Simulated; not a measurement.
# Charge state 0 of Mo_Al in AlN (P6_3mc)

How does the lattice of AlN (P6_3mc) respond to Mo_Al at charge 0, and which states lie at the filling edge? The model is a cell of 72 host atoms with 1 Al taken out and 1 Mo put in.

Method: plane-wave PAW DFT, r2SCAN; relaxation and single points of a defect supercell.

### 1. Set-up

The cell holds 72 atoms: 35 Al, 36 N and 1 Mo. Its edges and angles: a = 9.320 Å, b = 9.320 Å, c = 9.956 Å, α = 90.0°, β = 90.0°, γ = 120.0°. It derives from AlN (space group P6_3mc). Nearest the centre at fractional (0.444, 0.556, 0.500): Mo34 at 0.00 Å, N11 at 1.89 Å, N43 at 1.89 Å, N35 at 1.89 Å, N40 at 1.90 Å, Al9 at 3.07 Å, Al13 at 3.07 Å, Al41 at 3.07 Å.

Coordinates:

```xyz
72
Lattice="9.3196 0.0000 0.0000 -4.6598 8.0710 0.0000 0.0000 0.0000 9.9565" Properties=species:S:1:pos:R:3 pbc="T T T"
Al    1.5533    0.8968    2.4852
Al    0.0000    1.7936    4.9743
N     1.5533    0.8968    4.3848
N     0.0000    1.7936    1.8957
Al    1.5533    0.8968    7.4634
Al    0.0000    1.7936    9.9525
N     1.5533    0.8968    9.3631
N     0.0000    1.7936    6.8739
Al    0.0000    3.5871    2.4852
Al   -1.5533    4.4839    4.9743
N     0.0000    3.5871    4.3848
N    -1.5533    4.4839    1.8957
Al    0.0000    3.5871    7.4634
Al   -1.5533    4.4839    9.9525
N     0.0000    3.5871    9.3631
N    -1.5533    4.4839    6.8739
Al   -1.5533    6.2774    2.4852
Al   -3.1065    7.1742    4.9743
N    -1.5533    6.2774    4.3848
N    -3.1065    7.1742    1.8957
Al   -1.5533    6.2774    7.4634
Al   -3.1065    7.1742    9.9525
N    -1.5533    6.2774    9.3631
N    -3.1065    7.1742    6.8739
Al    4.6598    0.8968    2.4852
Al    3.1065    1.7936    4.9743
N     4.6598    0.8968    4.3848
N     3.1065    1.7936    1.8957
Al    4.6598    0.8968    7.4634
Al    3.1065    1.7936    9.9525
N     4.6598    0.8968    9.3631
N     3.1065    1.7936    6.8739
Al    3.1065    3.5871    2.4852
Mo    1.5533    4.4839    4.9743
N     3.1065    3.5871    4.3848
N     1.5533    4.4839    1.8957
Al    3.1065    3.5871    7.4634
Al    1.5533    4.4839    9.9525
N     3.1065    3.5871    9.3631
N     1.5533    4.4839    6.8739
Al    1.5533    6.2774    2.4852
Al    0.0000    7.1742    4.9743
N     1.5533    6.2774    4.3848
N     0.0000    7.1742    1.8957
Al    1.5533    6.2774    7.4634
Al    0.0000    7.1742    9.9525
N     1.5533    6.2774    9.3631
N     0.0000    7.1742    6.8739
Al    7.7663    0.8968    2.4852
Al    6.2130    1.7936    4.9743
N     7.7663    0.8968    4.3848
N     6.2130    1.7936    1.8957
Al    7.7663    0.8968    7.4634
Al    6.2130    1.7936    9.9525
N     7.7663    0.8968    9.3631
N     6.2130    1.7936    6.8739
Al    6.2130    3.5871    2.4852
Al    4.6598    4.4839    4.9743
N     6.2130    3.5871    4.3848
N     4.6598    4.4839    1.8957
Al    6.2130    3.5871    7.4634
Al    4.6598    4.4839    9.9525
N     6.2130    3.5871    9.3631
N     4.6598    4.4839    6.8739
Al    4.6598    6.2774    2.4852
Al    3.1065    7.1742    4.9743
N     4.6598    6.2774    4.3848
N     3.1065    7.1742    1.8957
Al    4.6598    6.2774    7.4634
Al    3.1065    7.1742    9.9525
N     4.6598    6.2774    9.3631
N     3.1065    7.1742    6.8739
```

Screening for the image-charge correction: ε∞ = (4.49, 4.49, 4.72), ε0 = (8.15, 8.15, 9.65), computed on the host (DFPT, PBEsol, on the r2SCAN cell), and a cell off the functional's own equilibrium shifts the ionic part.

The cell's shortest repeat is 9.3 Å.

The run is spin-polarised, with the moment locked to 1 μB.

### 2. Relaxing the atoms, r2SCAN

Random displacements of about 0.05 Å break the site symmetry at the start, so that the relaxation can reach a distorted minimum if there is one. Forces are taken at one point at (¼, ¼, ¼). The electron count is odd, so at least one spin is unpaired; this run locks the moment at 1 μB.

q0_M1.relax/input.yaml reads:

```yaml
crystal:
  lattice:
    - [9.31956554, 9.0e-08, 0.0]
    - [-4.65978284, 8.07098046, 0.0]
    - [0.0, 0.0, 9.95647772]
  atoms:
    - { symbol: Al, position: [0.22222222, 0.11111111, 0.24960167] }
    - { symbol: Al, position: [0.11111111, 0.22222222, 0.49960167] }
    - { symbol: "N", position: [0.22222222, 0.11111111, 0.44039833] }
    - { symbol: "N", position: [0.11111111, 0.22222222, 0.19039833] }
    - { symbol: Al, position: [0.22222222, 0.11111111, 0.74960167] }
    - { symbol: Al, position: [0.11111111, 0.22222222, 0.99960167] }
    - { symbol: "N", position: [0.22222222, 0.11111111, 0.94039833] }
    - { symbol: "N", position: [0.11111111, 0.22222222, 0.69039833] }
    - { symbol: Al, position: [0.22222222, 0.44444444, 0.24960167] }
    - { symbol: Al, position: [0.11111111, 0.55555556, 0.49960167] }
    - { symbol: "N", position: [0.22222222, 0.44444444, 0.44039833] }
    - { symbol: "N", position: [0.11111111, 0.55555556, 0.19039833] }
    - { symbol: Al, position: [0.22222222, 0.44444444, 0.74960167] }
    - { symbol: Al, position: [0.11111111, 0.55555556, 0.99960167] }
    - { symbol: "N", position: [0.22222222, 0.44444444, 0.94039833] }
    - { symbol: "N", position: [0.11111111, 0.55555556, 0.69039833] }
    - { symbol: Al, position: [0.22222222, 0.77777778, 0.24960167] }
    - { symbol: Al, position: [0.11111111, 0.88888889, 0.49960167] }
    - { symbol: "N", position: [0.22222222, 0.77777778, 0.44039833] }
    - { symbol: "N", position: [0.11111111, 0.88888889, 0.19039833] }
    - { symbol: Al, position: [0.22222222, 0.77777778, 0.74960167] }
    - { symbol: Al, position: [0.11111111, 0.88888889, 0.99960167] }
    - { symbol: "N", position: [0.22222222, 0.77777778, 0.94039833] }
    - { symbol: "N", position: [0.11111111, 0.88888889, 0.69039833] }
    - { symbol: Al, position: [0.55555556, 0.11111111, 0.24960167] }
    - { symbol: Al, position: [0.44444444, 0.22222222, 0.49960167] }
    - { symbol: "N", position: [0.55555556, 0.11111111, 0.44039833] }
    - { symbol: "N", position: [0.44444444, 0.22222222, 0.19039833] }
    - { symbol: Al, position: [0.55555556, 0.11111111, 0.74960167] }
    - { symbol: Al, position: [0.44444444, 0.22222222, 0.99960167] }
    - { symbol: "N", position: [0.55555556, 0.11111111, 0.94039833] }
    - { symbol: "N", position: [0.44444444, 0.22222222, 0.69039833] }
    - { symbol: Al, position: [0.55555556, 0.44444444, 0.24960167] }
    - { symbol: Mo, position: [0.44444444, 0.55555556, 0.49960167], spin: 1.0 }
    - { symbol: "N", position: [0.55555556, 0.44444444, 0.44039833] }
    - { symbol: "N", position: [0.44444444, 0.55555556, 0.19039833] }
    - { symbol: Al, position: [0.55555556, 0.44444444, 0.74960167] }
    - { symbol: Al, position: [0.44444444, 0.55555556, 0.99960167] }
    - { symbol: "N", position: [0.55555556, 0.44444444, 0.94039833] }
    - { symbol: "N", position: [0.44444444, 0.55555556, 0.69039833] }
    - { symbol: Al, position: [0.55555556, 0.77777778, 0.24960167] }
    - { symbol: Al, position: [0.44444444, 0.88888889, 0.49960167] }
    - { symbol: "N", position: [0.55555556, 0.77777778, 0.44039833] }
    - { symbol: "N", position: [0.44444444, 0.88888889, 0.19039833] }
    - { symbol: Al, position: [0.55555556, 0.77777778, 0.74960167] }
    - { symbol: Al, position: [0.44444444, 0.88888889, 0.99960167] }
    - { symbol: "N", position: [0.55555556, 0.77777778, 0.94039833] }
    - { symbol: "N", position: [0.44444444, 0.88888889, 0.69039833] }
    - { symbol: Al, position: [0.88888889, 0.11111111, 0.24960167] }
    - { symbol: Al, position: [0.77777778, 0.22222222, 0.49960167] }
    - { symbol: "N", position: [0.88888889, 0.11111111, 0.44039833] }
    - { symbol: "N", position: [0.77777778, 0.22222222, 0.19039833] }
    - { symbol: Al, position: [0.88888889, 0.11111111, 0.74960167] }
    - { symbol: Al, position: [0.77777778, 0.22222222, 0.99960167] }
    - { symbol: "N", position: [0.88888889, 0.11111111, 0.94039833] }
    - { symbol: "N", position: [0.77777778, 0.22222222, 0.69039833] }
    - { symbol: Al, position: [0.88888889, 0.44444444, 0.24960167] }
    - { symbol: Al, position: [0.77777778, 0.55555556, 0.49960167] }
    - { symbol: "N", position: [0.88888889, 0.44444444, 0.44039833] }
    - { symbol: "N", position: [0.77777778, 0.55555556, 0.19039833] }
    - { symbol: Al, position: [0.88888889, 0.44444444, 0.74960167] }
    - { symbol: Al, position: [0.77777778, 0.55555556, 0.99960167] }
    - { symbol: "N", position: [0.88888889, 0.44444444, 0.94039833] }
    - { symbol: "N", position: [0.77777778, 0.55555556, 0.69039833] }
    - { symbol: Al, position: [0.88888889, 0.77777778, 0.24960167] }
    - { symbol: Al, position: [0.77777778, 0.88888889, 0.49960167] }
    - { symbol: "N", position: [0.88888889, 0.77777778, 0.44039833] }
    - { symbol: "N", position: [0.77777778, 0.88888889, 0.19039833] }
    - { symbol: Al, position: [0.88888889, 0.77777778, 0.74960167] }
    - { symbol: Al, position: [0.77777778, 0.88888889, 0.99960167] }
    - { symbol: "N", position: [0.88888889, 0.77777778, 0.94039833] }
    - { symbol: "N", position: [0.77777778, 0.88888889, 0.69039833] }
  host:
    repeats: [3, 3, 2]
    atoms:
      - { symbol: Al, position: [0.66666667, 0.33333333, 0.49920333] }
      - { symbol: Al, position: [0.33333333, 0.66666667, 0.99920333] }
      - { symbol: "N", position: [0.66666667, 0.33333333, 0.88079667] }
      - { symbol: "N", position: [0.33333333, 0.66666667, 0.38079667] }
basis:
  ecutwfc: 500
  xc_grid: 2
hamiltonian:
  xc: r2scan
  pseudopotentials: { kind: paw, paw: { folder: soft_1 } }
kpoints:
  mp_grid: { grid: [1, 1, 1], shift: [0.25, 0.25, 0.25] }
magnetization:
  spin_polarized: true
  initial_magnetization: 1
  spin_locking: { lock_magnetization: hard }
scf:
  occupations: { method: fixed }
  max_iter: 60
output:
  forces: true
  charged_corrections:
    epsilon: [4.49, 4.49, 4.72]
    static_epsilon: [8.15, 8.15, 9.65]
    defect_position: [0.444444, 0.555556, 0.499602]
relax:
  f_tol: 0.02
  max_steps: 80
  random_displacement: { amplitude: 0.05, seed: 2641 }
checkpoint:
  write: "../q0_M1.relax.run"
  compress: false
  write_wavefunctions: true
  write_every: 100000
```

Command:

```console
dft run input.yaml --threads 4 --pin off --max-ram 15073MiB --backend cpu --events-out ev --progress --plain --runs-dir out
```

Numbers of over 12 decimals in the logs are rounded to 6 here.

The log of the run:

```text
[... repeated set-up lines and file paths are left out, and long positions are rounded to six places ...]
Warning: This run holds its total moment fixed (magnetization.spin_locking.lock_magnetization: hard) and mixes its density by anderson or broyden (scf.mixing.algorithm, typed or taken by auto). [...]
Engine: dft, aarch64-unknown-linux-gnu
Pseudopotentials: kind: paw
Pseudopotential: Al, paw, valence charge 3, recommended cutoff 500 eV (meta_gga), soft_1/Al.paw
Pseudopotential: N, paw, valence charge 5, recommended cutoff 500 eV (meta_gga), soft_1/N.paw
Pseudopotential: Mo, paw, valence charge 14, recommended cutoff 500 eV (meta_gga), soft_1/Mo.paw
Functional definition: r2SCAN
  parameter k0 = 0.174
  parameter k1 = 0.065
  parameter a1 = 4.9479
  exchange = r2scan_x(k0 = k0, k1 = k1, a1 = a1)
  correlation = r2scan_c
Crystal: 72 atoms, lattice volume = 748.907 Å³
Basis set: ecut = 500 eV, 18913 PW (Γ), exchange–correlation on 144×144×150 points (8 copies of the dense FFT grid, shifted against one another)
Bands: 222, of which v1, the nominal top of the filled ones, is band 150 counted from 1 (149 counted from 0)
Symmetry: 1 space group operations
k-points: 1
Non-local potential: Al, projectors of the file, l = 0: 2, l = 1: 2, l = 2: 1
Non-local potential: N, projectors of the file, l = 0: 2, l = 1: 2, l = 2: 1
Non-local potential: Mo, projectors of the file, l = 0: 3, l = 1: 2, l = 2: 2, l = 3: 1
PAW form: soft (Blöchl's): semilocal exchange-correlation on the pseudo side does not see the compensation charge
PAW frozen core: Al, regenerated for the run's functional (the file was generated under x = pbe(κ = 0.804, μ = 0.219515), c = pbe(β = 0.066725))
PAW frozen core: N, regenerated for the run's functional (the file was generated under x = pbe(κ = 0.804, μ = 0.219515), c = pbe(β = 0.066725))
PAW frozen core: Mo, regenerated for the run's functional (the file was generated under x = pbe(κ = 0.804, μ = 0.219515), c = pbe(β = 0.066725))
PAW one-centre angular grid: Al, 302 points (default); XC on 160 Gauss nodes
PAW one-centre angular grid: N, 302 points (default); XC on 160 Gauss nodes
PAW one-centre angular grid: Mo, 590 points (default); XC on 160 Gauss nodes
Initial density: superposition of atomic densities (chi_scale 0.1, normalization cell, long waves kept (reshape's long-wave potential 0.04 eV rms))
Starting moments: Σ|m| = 1 μB on 1 of 72 sites
Initial wavefunctions: pseudopotential atomic-orbital guess
Functional: x = r2scan, c = r2scan; τ floored in thin density (d = 2e-4 eV/Å³)
SCF iter   1: F=—  HF=-37880.928234 eV  |F-HF|=—  |Δ(HF+E_count)|=         —  Δρ=6.93e-2 (↑6.86e-2 ↓6.93e-2)  dr2=1.77e2  dr2_τ=5.05e0  dr2_m=1.96e-1  M=1.000 μB ∫|m|=2.164 μB  β_m=1.20  ethr=3.10e-3  ⟨swp⟩=5.0  Hψ=1527  notcnv=0  defer=137
preconditioner: auto → Resta (q_TF=auto, 2.341 Å⁻¹)  ε∞=3.3  [insulator: Δε(μ)=0.218 eV  Ē_g=15.102 eV  n_scr=162 (ndim 8)  ℏωp=23.1 eV  f_vac=0.000  ε∞_Penn≈3.3]
spin=Collinear: Resta preconditioning applied to the charge; magnetization (m = ρ↑ − ρ↓) channel mixes plain (no charge-response kernel on spin).
SCF iter   2: F=—  HF=-37846.848448 eV  |F-HF|=—  |Δ(HF+E_count)|=    3.41e1  Δρ=3.50e-2 (↑3.50e-2 ↓3.50e-2)  dr2=4.45e1  dr2_τ=4.93e-1  dr2_m=7.45e-2  M=1.000 μB ∫|m|=1.836 μB  β_m=1.20  ethr=3.10e-3  ⟨swp⟩=3.0  Hψ=772  notcnv=0  defer=140  κ⁻¹=1.0e0(r=1)
SCF iter   3: F=—  HF=-37842.787732 eV  |F-HF|=—  |Δ(HF+E_count)|=    4.06e0  Δρ=1.85e-2 (↑1.85e-2 ↓1.83e-2)  dr2=7.39e0  dr2_τ=7.66e-2  dr2_m=1.51e-2  M=1.000 μB ∫|m|=2.023 μB  β_m=1.20  ethr=3.10e-3  ⟨swp⟩=3.0  Hψ=769  notcnv=0  defer=141  κ⁻¹=9.2e-2(r=2)
SCF iter   4: F=—  HF=-37843.613477 eV  |F-HF|=—  |Δ(HF+E_count)|=   8.26e-1  Δρ=1.20e-2 (↑1.20e-2 ↓1.20e-2)  dr2=2.16e0  dr2_τ=3.15e-2  dr2_m=4.07e-3  M=1.000 μB ∫|m|=2.041 μB  β_m=1.20  ethr=2.47e-3  ⟨swp⟩=3.0  Hψ=668  notcnv=0  defer=139  κ⁻¹=7.0e-3(r=3)
SCF iter   5: F=—  HF=-37843.807172 eV  |F-HF|=—  |Δ(HF+E_count)|=   1.94e-1  Δρ=3.40e-3 (↑3.22e-3 ↓3.40e-3)  dr2=1.72e-1  dr2_τ=3.53e-3  dr2_m=4.13e-3  M=1.000 μB ∫|m|=2.011 μB  β_m=1.20  ethr=7.22e-4  ⟨swp⟩=2.0  Hψ=317  notcnv=0  defer=140  κ⁻¹=1.8e-3(r=4)
SCF iter   6: F=—  HF=-37843.841373 eV  |F-HF|=—  |Δ(HF+E_count)|=   3.42e-2  Δρ=9.43e-4 (↑9.33e-4 ↓9.43e-4)  dr2=1.28e-2  dr2_τ=2.85e-4  dr2_m=4.61e-4  M=1.000 μB ∫|m|=1.992 μB  β_m=1.20  ethr=5.76e-5  ⟨swp⟩=2.5  Hψ=604  notcnv=0  defer=141  κ⁻¹=3.2e-4(r=5)
SCF iter   7: F=—  HF=-37843.845148 eV  |F-HF|=—  |Δ(HF+E_count)|=   3.78e-3  Δρ=6.84e-4 (↑6.40e-4 ↓6.84e-4)  dr2=6.32e-3  dr2_τ=1.22e-4  dr2_m=7.34e-5  M=1.000 μB ∫|m|=1.980 μB  β_m=1.20  ethr=4.27e-6  ⟨swp⟩=2.0  Hψ=686  notcnv=0  defer=141  κ⁻¹=1.8e-5(r=6)
SCF iter   8: F=—  HF=-37843.846416 eV  |F-HF|=—  |Δ(HF+E_count)|=   1.27e-3  Δρ=3.27e-4 (↑2.71e-4 ↓3.27e-4)  dr2=1.81e-3  dr2_τ=2.20e-5  dr2_m=2.80e-5  M=1.000 μB ∫|m|=1.964 μB  β_m=1.20  ethr=2.11e-6  ⟨swp⟩=2.5  Hψ=682  notcnv=0  defer=141  κ⁻¹=4.8e-6(r=7)
SCF iter   9: F=—  HF=-37843.847018 eV  |F-HF|=—  |Δ(HF+E_count)|=   6.02e-4  Δρ=1.74e-4 (↑1.52e-4 ↓1.74e-4)  dr2=6.54e-4  dr2_τ=3.40e-6  dr2_m=1.91e-6  M=1.000 μB ∫|m|=1.953 μB  β_m=1.20  ethr=6.06e-7  ⟨swp⟩=3.0  Hψ=614  notcnv=0  defer=141  κ⁻¹=1.1e-6(r=8)
[...]
relax step   8: F+E_penalty+E_count = -37847.69954420 eV  Δ(F+E_penalty+E_count) = -6.509e-4 eV  max|allowed force component| = 4.492e-2 eV/Å  Δτ_max = 0.0097 Å  (12 SCF iters, accepted)
relax step   9: F+E_penalty+E_count = -37847.69995781 eV  Δ(F+E_penalty+E_count) = -4.136e-4 eV  max|allowed force component| = 4.185e-2 eV/Å  Δτ_max = 0.0121 Å  (11 SCF iters, dr2 threshold 6.47e-7 eV, accepted)
relax step  10: F+E_penalty+E_count = -37847.69776761 eV  Δ(F+E_penalty+E_count) = +2.190e-3 eV  max|allowed force component| = 1.385e-1 eV/Å  Δτ_max = 0.0177 Å  (8 SCF iters, dr2 threshold 9.79e-7 eV, rejected (line search))
[...]
relax step  11: F+E_penalty+E_count = -37847.70024580 eV  Δ(F+E_penalty+E_count) = -2.880e-4 eV  max|allowed force component| = 9.587e-3 eV/Å  Δτ_max = 0.0086 Å  (11 SCF iters, accepted)
NSCF: frozen V_eff on 1 k-points
the band table was solved once a step of the walk had ended and its energy, with any forces and stress, was formed, with the checks that follow a solve (2424 applications of the Hamiltonian). They found nothing against the state; [...]
iter 1 solved again at ethr=3.89e-12 eV; its pass at ethr=3.10e-3 eV (dr2=1.16e-8 eV) is discarded
SCF iter   1: F=—  HF=-37847.700246 eV  |F-HF|=—  |Δ(HF+E_count)|=         —  Δρ=1.00e-6 (↑7.33e-7 ↓1.00e-6)  dr2=1.16e-8  dr2_τ=1.62e-10  dr2_m=5.37e-10  M=1.000 μB ∫|m|=1.359 μB  β_m=1.20  ethr=3.89e-12  ⟨swp⟩=1.0  Hψ=1238  notcnv=0
SCF iter   2: F=-37847.700246 eV  HF=-37847.700246 eV  |F-HF|=1.13e-9  |Δ(HF+E_count)|=   2.75e-9  Δρ=8.16e-7 (↑6.01e-7 ↓8.16e-7)  dr2=8.39e-9  dr2_τ=8.79e-11  dr2_m=2.57e-10  M=1.000 μB ∫|m|=1.359 μB  ethr=3.89e-12  ⟨swp⟩=3.0  Hψ=1048  notcnv=0
SCF 12 converged in 2 iterations: F = -37847.700246 eV  dr2 = 8.39e-9
NSCF: frozen V_eff on 1 k-points
the band table was solved once a step of the walk had ended and its energy, with any forces and stress, was formed, with the checks that follow a solve (1581 applications of the Hamiltonian). They found nothing against the state; [...]
SCF converged after 2 iterations
Stability not checked: this state was not tested for a lower state beside it, because the mixer in use, unlike msr1, does not test its closes by its own steps (another_mixer; see scf.mixing.algorithm and scf.lower_state_search)
Magnetization: 1.0000 μB (150.0000 up, 149.0000 down)
Absolute magnetization: 1.3817 μB (∫|ρ↑−ρ↓|, with the PAW one-centre terms)
Spin contamination: 0.1187 ħ² per cell (⟨S²⟩ above its minimum at these occupations)
Per-site moments (μB) at R_I (Å): [(-4.625740006520905e-6, 0.776117), (0.000632229, 0.767015), (-0.00047479, 0.778851), [... 69 left out ...]
Free energy (F): -37847.700246 eV
Harris-Foulkes:  -37847.700246 eV  (|F-HF|=1.13e-9)
Internal energy: -37847.700246 eV  (E = F + TS)
E sigma→0 (E₀):  -37847.700246 eV
Fermi energy:    10.464653 (↑ 10.090135, ↓ 10.464653) eV
--- Per-component energies (eV) ---
  E_band       = 247.992683
  E_kinetic    = 6083.965911
  E_local      = -9324.005873  (includes V_loc(G=0)·N_el)
  E_nonlocal   = 1714.199782
  E_hartree    = 3518.332073
  E_xc         = -3602.920589
  E_vxc        = -4457.759260  (∫ρ·V_xc dr)
  E_paw        = -24534.621023  (= ΣΔE_a)
  E_vpaw       = -1046.056253  (= ΣTr[D̂ρ^β])
  E_aug_tail   = 0.000402  (compensation charges beyond the density's cutoff)
  E_vtau       = 240.983939  (kinetic-family band-sum trace: ∫τ·v_τ [+ j·A + Jᵃ·Aᵃ] dr)
  E_ewald      = -11699.261611
  E_core_change = -3.389317  (= ΣΔE_core)
  E_smearing   = -0.000000  (= −TS)
  E_closure    = -0.000000  (closes the sum)
  Σ components = -37847.700246   (vs F -37847.700246, Δ=0.00e0)
--- Forces (eV/Å), atoms counted from 1 ---
  atom   1  Al     0.00068910    -0.00075886     0.00113612
  atom   2  Al     0.00144296    -0.00521754     0.00277953
  [... 6 atoms left out ...]
  atom   9  Al    -0.00150202    -0.00336872    -0.00850322
  [... 1 atom left out ...]
  atom  11  N      0.00399397     0.00700069    -0.00323104
  [... 1 atom left out ...]
  atom  13  Al     0.00112084    -0.00337439     0.00341392
  [... 20 atoms left out ...]
  atom  34  Mo     0.00333628    -0.00886203     0.00541247
  atom  35  N      0.00126145     0.00942805     0.00302782
  [... 1 atom left out ...]
  atom  37  Al    -0.00094658    -0.00289133     0.00037949
  [... 2 atoms left out ...]
  atom  40  N      0.00001336     0.00031703     0.00234272
  atom  41  Al    -0.00096883    -0.00141486     0.00506931
  [... 1 atom left out ...]
  atom  43  N      0.00302511    -0.00456394     0.00203039
  [... 1 atom left out ...]
  atom  45  Al     0.00066820     0.00249422     0.00081145
  [... 27 atoms left out ...]
  max |Σ_I F_I| component: 7.82e-2 eV/Å
--- Band table (eV) ---
  k-point 0 ↑: bands = ["-53.2937", "-27.3845", "-26.5916", "-26.5446", [... 214 left out ...] "18.0156", "18.0675", "18.0885", "18.2102"]
  k-point 0 ↓: bands = ["-52.6492", "-26.3984", "-26.2643", "-25.6624", [... 214 left out ...] "18.0214", "18.0777", "18.0978", "18.2168"]
--- Relaxed structure (11 steps of the walk, 9 accepted, 0 SCFs on fresh bases) ---
  F+E_penalty+E_count = -37847.70024580 eV   max|allowed force component| = 9.587e-3 eV/Å
  atoms:
    - { symbol: Al, position: [0.222667, 0.112306, 0.250086] }
    - { symbol: Al, position: [0.108075, 0.221320, 0.502555] }
    [... 6 atoms left out ...]
    - { symbol: Al, position: [0.216400, 0.442153, 0.249019] }
    [... 1 atom left out ...]
    - { symbol: N, position: [0.200945, 0.436444, 0.437145] }
    [... 1 atom left out ...]
    - { symbol: Al, position: [0.225033, 0.446222, 0.748745] }
    [... 20 atoms left out ...]
    - { symbol: Mo, position: [0.451669, 0.553704, 0.467137] }
    - { symbol: N, position: [0.568031, 0.431482, 0.434906] }
    [... 1 atom left out ...]
    - { symbol: Al, position: [0.554928, 0.446315, 0.749991] }
    [... 2 atoms left out ...]
    - { symbol: N, position: [0.445356, 0.555863, 0.690604] }
    - { symbol: Al, position: [0.559268, 0.785349, 0.247705] }
    [... 1 atom left out ...]
    - { symbol: N, position: [0.564503, 0.801125, 0.436163] }
    [... 1 atom left out ...]
    - { symbol: Al, position: [0.554935, 0.775985, 0.749040] }
    [... 27 atoms left out ...]
```

The job ended after 6.3 min (4 threads of Arm Neoverse V1, shared host; peak memory 2.7 GiB).

(Continued in part 2 of 2.)

[Logs are printed without paths, hosts, clocks, repeated set-up lines and the standing remarks that a program may print on its own settings, such as how far it seeks lower states.]

[Hosts, paths, dates, database ids (printed as entryN), source tags and the programs' standing remarks are cut or masked in the printed files.]

[A defect's name tells the site on which it was built; relaxed atoms can leave that site.]

[For some hosts the program warned that the k-mesh of the response run may be too coarse for force constants and the static dielectric constant; such warnings are not shown here.]
